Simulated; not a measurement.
# A breaking trace: apex to apex contact, between Au (111) faces with pyramids, part 3 of 7

When does the contact break, and what does it conduct before?

The experiment to be reproduced. At 4.2 K the conductance histogram of gold contacts is dominated by one sharp peak at 1 G0 (Thijssen et al., Phys. Rev. Lett. (2006), arXiv:cond-mat/0509376).

DFT PBE, plane waves, PAW; relaxation of a junction, electrodes held but for their tips (the session's first sound run).

So far, conductance of the junction (G₀): step 3 (transmission between the leads, displacement 0 Å) 0.962.

### 5. Transmission between the leads, displacement 0.3 Å

This step: DFT PBE, plane waves, PAW; transmission of a junction between electrodes.

The transmission is computed for this geometry in the same way.

Input file input.yaml:

```yaml
crystal:
  lattice:
    - [8.8246926292, 0.0, 0.0]
    - [4.4123463146, 7.6424079975, 0.0]
    - [0.0, 0.0, 24.2271530704]
  atoms:
    - { symbol: Au, position: [0.722222222, 0.722222222, -1.0e-10] }
    - { symbol: Au, position: [0.722222222, 0.055555556, -1.0e-10] }
    - { symbol: Au, position: [0.722222222, 0.388888889, -1.0e-10] }
    - { symbol: Au, position: [0.055555556, 0.722222222, -1.0e-10] }
    - { symbol: Au, position: [0.0555555557, 0.0555555557, -1.0e-10] }
    - { symbol: Au, position: [0.0555555557, 0.3888888887, -1.0e-10] }
    - { symbol: Au, position: [0.388888889, 0.722222222, -1.0e-10] }
    - { symbol: Au, position: [0.3888888887, 0.0555555557, -1.0e-10] }
    - { symbol: Au, position: [0.388888889, 0.388888889, -1.0e-10] }
    - { symbol: Au, position: [0.8333333333, 0.8333333333, 0.0991357554] }
    - { symbol: Au, position: [0.833333333, 0.166666667, 0.0991357554] }
    - { symbol: Au, position: [0.833333333, 0.5, 0.0991357554] }
    - { symbol: Au, position: [0.166666667, 0.833333333, 0.0991357554] }
    - { symbol: Au, position: [0.1666666667, 0.1666666667, 0.0991357554] }
    - { symbol: Au, position: [0.166666667, 0.5, 0.0991357554] }
    - { symbol: Au, position: [0.5, 0.833333333, 0.0991357554] }
    - { symbol: Au, position: [0.5, 0.166666667, 0.0991357554] }
    - { symbol: Au, position: [0.5, 0.5, 0.0991357554] }
    - { symbol: Au, position: [0.9444444443, 0.9444444443, 0.1982715109] }
    - { symbol: Au, position: [0.944444444, 0.277777778, 0.1982715109] }
    - { symbol: Au, position: [0.9444444443, 0.6111111113, 0.1982715109] }
    - { symbol: Au, position: [0.277777778, 0.944444444, 0.1982715109] }
    - { symbol: Au, position: [0.277777778, 0.277777778, 0.1982715109] }
    - { symbol: Au, position: [0.277777778, 0.611111111, 0.1982715109] }
    - { symbol: Au, position: [0.6111111113, 0.9444444443, 0.1982715109] }
    - { symbol: Au, position: [0.611111111, 0.277777778, 0.1982715109] }
    - { symbol: Au, position: [0.611111111, 0.611111111, 0.1982715109] }
    - { symbol: Au, position: [0.3925702264, 0.3925702264, 0.2930643065] }
    - { symbol: Au, position: [0.7148595472, 0.3925702264, 0.2930643065] }
    - { symbol: Au, position: [0.3925702264, 0.7148595472, 0.2930643065] }
    - { symbol: Au, position: [0.5, 0.5, 0.390996109] }
    - { symbol: Au, position: [0.5, 0.5, 0.5098681357] }
    - { symbol: Au, position: [0.6074297736, 0.6074297736, 0.6077999383] }
    - { symbol: Au, position: [0.2851404528, 0.6074297736, 0.6077999383] }
    - { symbol: Au, position: [0.6074297736, 0.2851404528, 0.6077999383] }
    - { symbol: Au, position: [0.388888889, 0.388888889, 0.7025927339] }
    - { symbol: Au, position: [0.388888889, 0.722222222, 0.7025927339] }
    - { symbol: Au, position: [0.3888888887, 0.0555555557, 0.7025927339] }
    - { symbol: Au, position: [0.722222222, 0.388888889, 0.7025927339] }
    - { symbol: Au, position: [0.722222222, 0.722222222, 0.7025927339] }
    - { symbol: Au, position: [0.722222222, 0.055555556, 0.7025927339] }
    - { symbol: Au, position: [0.0555555557, 0.3888888887, 0.7025927339] }
    - { symbol: Au, position: [0.055555556, 0.722222222, 0.7025927339] }
    - { symbol: Au, position: [0.0555555557, 0.0555555557, 0.7025927339] }
    - { symbol: Au, position: [0.5, 0.5, 0.8017284894] }
    - { symbol: Au, position: [0.5, 0.833333333, 0.8017284894] }
    - { symbol: Au, position: [0.5, 0.166666667, 0.8017284894] }
    - { symbol: Au, position: [0.833333333, 0.5, 0.8017284894] }
    - { symbol: Au, position: [0.8333333333, 0.8333333333, 0.8017284894] }
    - { symbol: Au, position: [0.833333333, 0.166666667, 0.8017284894] }
    - { symbol: Au, position: [0.166666667, 0.5, 0.8017284894] }
    - { symbol: Au, position: [0.166666667, 0.833333333, 0.8017284894] }
    - { symbol: Au, position: [0.1666666667, 0.1666666667, 0.8017284894] }
    - { symbol: Au, position: [0.611111111, 0.611111111, 0.9008642449] }
    - { symbol: Au, position: [0.6111111113, 0.9444444443, 0.9008642449] }
    - { symbol: Au, position: [0.611111111, 0.277777778, 0.9008642449] }
    - { symbol: Au, position: [0.9444444443, 0.6111111113, 0.9008642449] }
    - { symbol: Au, position: [0.9444444443, 0.9444444443, 0.9008642449] }
    - { symbol: Au, position: [0.944444444, 0.277777778, 0.9008642449] }
    - { symbol: Au, position: [0.277777778, 0.611111111, 0.9008642449] }
    - { symbol: Au, position: [0.277777778, 0.944444444, 0.9008642449] }
    - { symbol: Au, position: [0.277777778, 0.277777778, 0.9008642449] }
kpoints:
  mp_grid: { grid: [4, 4, 1] }
scf:
  occupations: { method: fermi_dirac, width: 0.1 }
hamiltonian:
  xc: pbe
output:
  transmission:
    leads: [[53, 0]]
    e_range: [-0.42, 0.42]
    de: 0.035
    kmesh: [4, 4]
  write_potential: true
  write_density: true
  volumetric_format: npy
```

Launch:

```bash
dft run input.yaml --threads 16 --pin off --max-ram 61440MiB --backend cuda --events-out ev --progress --plain --runs-dir out --max-vram 78GiB
```

Numbers of over 12 decimals in the logs are rounded to 6 here.

Log:

```text
[...]
Crystal: 62 atoms, lattice volume = 1633.925 Å³
Basis set: ecut = 420 eV, 31899 PW (Γ)
Bands: 707, of which v1, the nominal top of the filled ones, is band 589 counted from 1 (588 counted from 0)
Symmetry: 12 space group operations
[...]
k-points: 4 of 16
[...]
SCF iter   1: F=—  HF=-815249.007030 eV  |F-HF|=—  |Δ(HF+E_count)|=         —  Δρ=3.79e-3  dr2=8.66e0  ethr=1.77e-3  ⟨swp⟩=6.0  Hψ=10583  notcnv=0  defer=198
[...]
SCF iter   8: F=-815248.767103 eV  HF=-815248.767103 eV  |F-HF|=1.25e-8  |Δ(HF+E_count)|=   4.07e-9  Δρ=1.85e-6  dr2=6.34e-8  ethr=8.49e-12  ⟨swp⟩=15.0  Hψ=13563  notcnv=0
SCF 1 converged in 8 iterations: F = -815248.767103 eV  dr2 = 6.34e-8
[...]
transmission: 19 of 152 steps passed
transmission: 37 of 152 steps passed
[...]
transmission: 152 of 152 steps passed
[...]
SCF converged after 8 iterations
[...]
--- Transmission ---
  basis      : 595 plane waves across, 38 finite elements along
  points     : 4, standing for a mesh of 4 x 4
  on the GPU : 4 of these points
[...]
filled         : 3.5 meV over the level at which it is neutral
    channels       : 7.687500e0 a spin
[...]
junction   : crystal 0 to crystal 0, -0.50 to 21.32 Å
    transmission   : 9.568500e-1 a spin
[...]
resistance     : 7.9730e-3 Ω µm² beyond half of each lead's own
```

Run time: 54 s. Hardware: 1 × NVIDIA GB200 with 16 threads of Arm Neoverse V2, shared host; peak memory 6.5 GiB.

This step gave:

```yaml
energy_at_zero_smearing: -815248.3885 eV
transmission_at_the_energy_nearest_the_fermi_level_one_spin: 0.9569
conductance_of_the_junction: 0.9559 G₀
conductance_of_the_bulk_lead_a_3x3_cell_mean_over_the_mesh: 7.679 G₀
```

The transmission, one spin by energy, zero at the Fermi level:

```tsv
energy (eV)	transmission, one spin
-0.420	0.951
-0.385	0.979
-0.350	1.000
-0.315	0.996
-0.245	0.978
-0.210	0.973
-0.175	0.97
-0.140	0.968
-0.105	0.965
-0.070	0.961
-0.035	0.960
0.000	0.957
0.035	0.953
0.070	0.949
0.105	0.943
0.140	0.931
0.175	0.912
0.210	0.838
0.245	0.939
0.315	0.803
0.350	0.787
0.385	0.782
0.420	0.783
```

The conductance is 0.956 G₀. The conductance is 0.99 times that of the last run that gave one. The lead's Hamiltonian steps by 31.3 meV, which the program calls too much for a lead. The largest term of the program's error estimate is 25 %, from the k-mesh.

### 6. Relaxing the junction, displacement 0.6 Å

This step: DFT PBE, plane waves, PAW; relaxation of a junction, electrodes held but for their tips.

The electrodes are moved to a displacement of 0.6 Å, starting from the last relaxed geometry, with the added length put in thirds behind each tip atom and into one gap between the tips; the free atoms then relax.

The cell differs from the one that the last finished run ended in (c 24.227 → 24.527 Å).

Input file input.yaml:

```yaml
crystal:
  lattice:
    - [8.8246926292, 0.0, 0.0]
    - [4.4123463146, 7.6424079975, 0.0]
    - [0.0, 0.0, 24.5271530704]
  atoms:
    - { symbol: Au, position: [0.722222222, 0.722222222, 0.0] }
    - { symbol: Au, position: [0.722222222, 0.055555556, 0.0] }
    - { symbol: Au, position: [0.722222222, 0.388888889, 0.0] }
    - { symbol: Au, position: [0.055555556, 0.722222222, 0.0] }
    - { symbol: Au, position: [0.055555556, 0.055555556, 0.0] }
    - { symbol: Au, position: [0.055555556, 0.388888889, 0.0] }
    - { symbol: Au, position: [0.388888889, 0.722222222, 0.0] }
    - { symbol: Au, position: [0.388888889, 0.055555556, 0.0] }
    - { symbol: Au, position: [0.388888889, 0.388888889, 0.0] }
    - { symbol: Au, position: [0.833333333, 0.833333333, 0.097923192] }
    - { symbol: Au, position: [0.833333333, 0.166666667, 0.097923192] }
    - { symbol: Au, position: [0.833333333, 0.5, 0.097923192] }
    - { symbol: Au, position: [0.166666667, 0.833333333, 0.097923192] }
    - { symbol: Au, position: [0.166666667, 0.166666667, 0.097923192] }
    - { symbol: Au, position: [0.166666667, 0.5, 0.097923192] }
    - { symbol: Au, position: [0.5, 0.833333333, 0.097923192] }
    - { symbol: Au, position: [0.5, 0.166666667, 0.097923192] }
    - { symbol: Au, position: [0.5, 0.5, 0.097923192] }
    - { symbol: Au, position: [0.944444444, 0.944444444, 0.195846384] }
    - { symbol: Au, position: [0.944444444, 0.277777778, 0.195846384] }
    - { symbol: Au, position: [0.944444444, 0.611111111, 0.195846384] }
    - { symbol: Au, position: [0.277777778, 0.944444444, 0.195846384] }
    - { symbol: Au, position: [0.277777778, 0.277777778, 0.195846384] }
    - { symbol: Au, position: [0.277777778, 0.611111111, 0.195846384] }
    - { symbol: Au, position: [0.611111111, 0.944444444, 0.195846384] }
    - { symbol: Au, position: [0.611111111, 0.277777778, 0.195846384] }
    - { symbol: Au, position: [0.611111111, 0.611111111, 0.195846384] }
    - { symbol: Au, position: [0.392570226, 0.392570226, 0.289479737] }
    - { symbol: Au, position: [0.714859547, 0.392570226, 0.289479737] }
    - { symbol: Au, position: [0.392570226, 0.714859547, 0.289479737] }
    - { symbol: Au, position: [0.5, 0.5, 0.390290816] }
    - { symbol: Au, position: [0.5, 0.5, 0.511785992] }
    - { symbol: Au, position: [0.607429774, 0.607429774, 0.612597071] }
    - { symbol: Au, position: [0.285140453, 0.607429774, 0.612597071] }
    - { symbol: Au, position: [0.607429774, 0.285140453, 0.612597071] }
    - { symbol: Au, position: [0.388888889, 0.388888889, 0.706230424] }
    - { symbol: Au, position: [0.388888889, 0.722222222, 0.706230424] }
    - { symbol: Au, position: [0.388888889, 0.055555556, 0.706230424] }
    - { symbol: Au, position: [0.722222222, 0.388888889, 0.706230424] }
    - { symbol: Au, position: [0.722222222, 0.722222222, 0.706230424] }
    - { symbol: Au, position: [0.722222222, 0.055555556, 0.706230424] }
    - { symbol: Au, position: [0.055555556, 0.388888889, 0.706230424] }
    - { symbol: Au, position: [0.055555556, 0.722222222, 0.706230424] }
    - { symbol: Au, position: [0.055555556, 0.055555556, 0.706230424] }
    - { symbol: Au, position: [0.5, 0.5, 0.804153616] }
    - { symbol: Au, position: [0.5, 0.833333333, 0.804153616] }
    - { symbol: Au, position: [0.5, 0.166666667, 0.804153616] }
    - { symbol: Au, position: [0.833333333, 0.5, 0.804153616] }
    - { symbol: Au, position: [0.833333333, 0.833333333, 0.804153616] }
    - { symbol: Au, position: [0.833333333, 0.166666667, 0.804153616] }
    - { symbol: Au, position: [0.166666667, 0.5, 0.804153616] }
    - { symbol: Au, position: [0.166666667, 0.833333333, 0.804153616] }
    - { symbol: Au, position: [0.166666667, 0.166666667, 0.804153616] }
    - { symbol: Au, position: [0.611111111, 0.611111111, 0.902076808] }
    - { symbol: Au, position: [0.611111111, 0.944444444, 0.902076808] }
    - { symbol: Au, position: [0.611111111, 0.277777778, 0.902076808] }
    - { symbol: Au, position: [0.944444444, 0.611111111, 0.902076808] }
    - { symbol: Au, position: [0.944444444, 0.944444444, 0.902076808] }
    - { symbol: Au, position: [0.944444444, 0.277777778, 0.902076808] }
    - { symbol: Au, position: [0.277777778, 0.611111111, 0.902076808] }
    - { symbol: Au, position: [0.277777778, 0.944444444, 0.902076808] }
    - { symbol: Au, position: [0.277777778, 0.277777778, 0.902076808] }
kpoints:
  mp_grid: { grid: [2, 2, 1] }
scf:
  occupations: { method: fermi_dirac, width: 0.1 }
hamiltonian:
  xc: pbe
relax:
  constraints:
    - { sites: [0, 1, 2, 3, 4, 5, 6, 7, 8, 9, 10, 11, 12, 13, 14, 15, 16, 17, 18, 19, 20, 21, 22, 23, 24, 25, 26, 35, 36, 37, 38, 39, 40, 41, 42, 43, 44, 45, 46, 47, 48, 49, 50, 51, 52, 53, 54, 55, 56, 57, 58, 59, 60, 61] }
  f_tol: 0.05
  max_steps: 45
```

Log:

```text
[...]
Crystal: 62 atoms, lattice volume = 1654.158 Å³
Basis set: ecut = 420 eV, 32331 PW (Γ), exchange–correlation on 120×120×360 points (8 copies of the dense FFT grid, shifted against one another)
Bands: 707, of which v1, the nominal top of the filled ones, is band 589 counted from 1 (588 counted from 0)
Symmetry: 12 space group operations
[...]
k-points: 2 of 4
[...]
- { symbol: Au, position: [0.722222, 0.388889, 0.0] }
    - { symbol: Au, position: [0.055556, 0.722222222, 0.0] }
    - { symbol: Au, position: [0.055556, 0.055556, 0.0] }
    - { symbol: Au, position: [0.055556, 0.388889, 0.0] }
    - { symbol: Au, position: [0.388888889, 0.722222222, 0.0] }
    - { symbol: Au, position: [0.388889, 0.055556, 0.0] }
[...]
- { symbol: Au, position: [0.944444, 0.277777778, 0.902077] }
    - { symbol: Au, position: [0.277777778, 0.611111, 0.902077] }
    - { symbol: Au, position: [0.277778, 0.944444, 0.902077] }
    - { symbol: Au, position: [0.277778, 0.277777778, 0.902077] }
[key lines of the parts left out:]
SCF converged after 4 iterations
```

Run time: 7.4 s. Hardware: 1 × NVIDIA GB200 with 16 threads; peak memory 1.5 GiB; 16 s of CPU time.

Relaxation path:

```tsv
step	energy less that of the first step (eV)	largest force component (eV/Å)
1	0.0000	0.2470
2	-0.0142	0.1810
3	-0.0371	0.0855
4	-0.0524	0.2253
5	-0.0620	0.1804
6	-0.0771	0.0069
7	-0.0771	0.0070
```

The run keeps the 12 symmetry operations that it works with, so distortions that break them were not tested.

The atoms that moved most (Å):

```tsv
atom	dx	dy	dz	length
Au32	0.000	0.000	0.310	0.310
Au31	0.000	0.000	-0.310	0.310
Au35	0.000	-0.043	0.051	0.066
Au34	-0.037	0.021	0.051	0.066
Au30	0.000	0.043	-0.051	0.066
Au29	0.037	-0.021	-0.051	0.066
Au33	0.037	0.021	0.051	0.066
Au28	-0.037	-0.021	-0.051	0.066
```

The largest force component on a free atom ends at 0.007 eV/Å, under the limit of 0.05. The apex atoms end 3.60 Å apart.

### 7. The open system, displacement 0.6 Å

This step: DFT PBE, plane waves, PAW; transmission of a junction between electrodes.

The transmission is computed for this geometry in the same way.

Input file input.yaml:

```yaml
crystal:
  lattice:
    - [8.8246926292, 0.0, 0.0]
    - [4.4123463146, 7.6424079975, 0.0]
    - [0.0, 0.0, 24.5271530704]
  atoms:
    - { symbol: Au, position: [0.722222222, 0.722222222, 0.0] }
    - { symbol: Au, position: [0.722222222, 0.055555556, 0.0] }
    - { symbol: Au, position: [0.722222222, 0.388888889, 0.0] }
    - { symbol: Au, position: [0.055555556, 0.722222222, 0.0] }
    - { symbol: Au, position: [0.0555555557, 0.0555555557, 0.0] }
    - { symbol: Au, position: [0.0555555557, 0.3888888887, 0.0] }
    - { symbol: Au, position: [0.388888889, 0.722222222, 0.0] }
    - { symbol: Au, position: [0.3888888887, 0.0555555557, 0.0] }
    - { symbol: Au, position: [0.388888889, 0.388888889, 0.0] }
    - { symbol: Au, position: [0.8333333333, 0.8333333333, 0.097923192] }
    - { symbol: Au, position: [0.833333333, 0.166666667, 0.097923192] }
    - { symbol: Au, position: [0.833333333, 0.5, 0.097923192] }
    - { symbol: Au, position: [0.166666667, 0.833333333, 0.097923192] }
    - { symbol: Au, position: [0.1666666667, 0.1666666667, 0.097923192] }
    - { symbol: Au, position: [0.166666667, 0.5, 0.097923192] }
    - { symbol: Au, position: [0.5, 0.833333333, 0.097923192] }
    - { symbol: Au, position: [0.5, 0.166666667, 0.097923192] }
    - { symbol: Au, position: [0.5, 0.5, 0.097923192] }
    - { symbol: Au, position: [0.9444444443, 0.9444444443, 0.195846384] }
    - { symbol: Au, position: [0.944444444, 0.277777778, 0.195846384] }
    - { symbol: Au, position: [0.9444444443, 0.6111111113, 0.195846384] }
    - { symbol: Au, position: [0.277777778, 0.944444444, 0.195846384] }
    - { symbol: Au, position: [0.277777778, 0.277777778, 0.195846384] }
    - { symbol: Au, position: [0.277777778, 0.611111111, 0.195846384] }
    - { symbol: Au, position: [0.6111111113, 0.9444444443, 0.195846384] }
    - { symbol: Au, position: [0.611111111, 0.277777778, 0.195846384] }
    - { symbol: Au, position: [0.611111111, 0.611111111, 0.195846384] }
    - { symbol: Au, position: [0.3897866947, 0.3897866947, 0.2874002135] }
    - { symbol: Au, position: [0.7204266105, 0.3897866947, 0.2874002135] }
    - { symbol: Au, position: [0.3897866947, 0.7204266105, 0.2874002135] }
    - { symbol: Au, position: [0.5, 0.5, 0.3776427108] }
    - { symbol: Au, position: [0.5, 0.5, 0.5244340972] }
    - { symbol: Au, position: [0.6102133053, 0.6102133053, 0.6146765945] }
    - { symbol: Au, position: [0.2795733895, 0.6102133053, 0.6146765945] }
    - { symbol: Au, position: [0.6102133053, 0.2795733895, 0.6146765945] }
    - { symbol: Au, position: [0.388888889, 0.388888889, 0.706230424] }
    - { symbol: Au, position: [0.388888889, 0.722222222, 0.706230424] }
    - { symbol: Au, position: [0.3888888887, 0.0555555557, 0.706230424] }
    - { symbol: Au, position: [0.722222222, 0.388888889, 0.706230424] }
    - { symbol: Au, position: [0.722222222, 0.722222222, 0.706230424] }
    - { symbol: Au, position: [0.722222222, 0.055555556, 0.706230424] }
    - { symbol: Au, position: [0.0555555557, 0.3888888887, 0.706230424] }
    - { symbol: Au, position: [0.055555556, 0.722222222, 0.706230424] }
    - { symbol: Au, position: [0.0555555557, 0.0555555557, 0.706230424] }
    - { symbol: Au, position: [0.5, 0.5, 0.804153616] }
    - { symbol: Au, position: [0.5, 0.833333333, 0.804153616] }
    - { symbol: Au, position: [0.5, 0.166666667, 0.804153616] }
    - { symbol: Au, position: [0.833333333, 0.5, 0.804153616] }
    - { symbol: Au, position: [0.8333333333, 0.8333333333, 0.804153616] }
    - { symbol: Au, position: [0.833333333, 0.166666667, 0.804153616] }
    - { symbol: Au, position: [0.166666667, 0.5, 0.804153616] }
    - { symbol: Au, position: [0.166666667, 0.833333333, 0.804153616] }
    - { symbol: Au, position: [0.1666666667, 0.1666666667, 0.804153616] }
    - { symbol: Au, position: [0.611111111, 0.611111111, 0.902076808] }
    - { symbol: Au, position: [0.6111111113, 0.9444444443, 0.902076808] }
    - { symbol: Au, position: [0.611111111, 0.277777778, 0.902076808] }
    - { symbol: Au, position: [0.9444444443, 0.6111111113, 0.902076808] }
    - { symbol: Au, position: [0.9444444443, 0.9444444443, 0.902076808] }
    - { symbol: Au, position: [0.944444444, 0.277777778, 0.902076808] }
    - { symbol: Au, position: [0.277777778, 0.611111111, 0.902076808] }
    - { symbol: Au, position: [0.277777778, 0.944444444, 0.902076808] }
    - { symbol: Au, position: [0.277777778, 0.277777778, 0.902076808] }
kpoints:
  mp_grid: { grid: [4, 4, 1] }
scf:
  occupations: { method: fermi_dirac, width: 0.1 }
hamiltonian:
  xc: pbe
output:
  transmission:
    leads: [[53, 0]]
    e_range: [-0.42, 0.42]
    de: 0.035
    kmesh: [4, 4]
  write_potential: true
  write_density: true
  volumetric_format: npy
```

Log:

```text
[...]
Crystal: 62 atoms, lattice volume = 1654.158 Å³
Basis set: ecut = 420 eV, 32331 PW (Γ)
Bands: 707, of which v1, the nominal top of the filled ones, is band 589 counted from 1 (588 counted from 0)
Symmetry: 12 space group operations
[...]
k-points: 4 of 16
[...]
basis      : 595 plane waves across, 35 finite elements along
  points     : 4, standing for a mesh of 4 x 4
  on the GPU : 3 of these points; the CPU solved the others: they were too small for the GPU, or it had no memory for them, could not solve them or had refused or failed an earlier call
[...]
filled         : 5.6 meV over the level at which it is neutral
    channels       : 7.687500e0 a spin
[...]
junction   : crystal 0 to crystal 0, -0.50 to 21.62 Å
    transmission   : 7.591928e-1 a spin
[...]
resistance     : 1.0333e-2 Ω µm² beyond half of each lead's own
[key lines of the parts left out:]
SCF converged after 8 iterations
```

Run time: 4 min. Hardware: 1 × NVIDIA GB200 with 16 threads; peak memory 12 GiB; 41 min of CPU time.

The conductance is 0.759 G₀. The conductance is 0.79 times that of the last run that gave one. The lead's Hamiltonian steps by 40.9 meV, which the program calls too much for a lead. The largest term of the program's error estimate is 45 %, from the k-mesh.

(Continued in part 4 of 7.)

[Logs are printed without paths, hosts, clocks, repeated set-up lines and the standing remarks that a program may print on its own settings, such as how far it seeks lower states.]

[Hosts, paths, dates, database ids (printed as entryN), source tags and the programs' standing remarks are cut or masked in the printed files.]
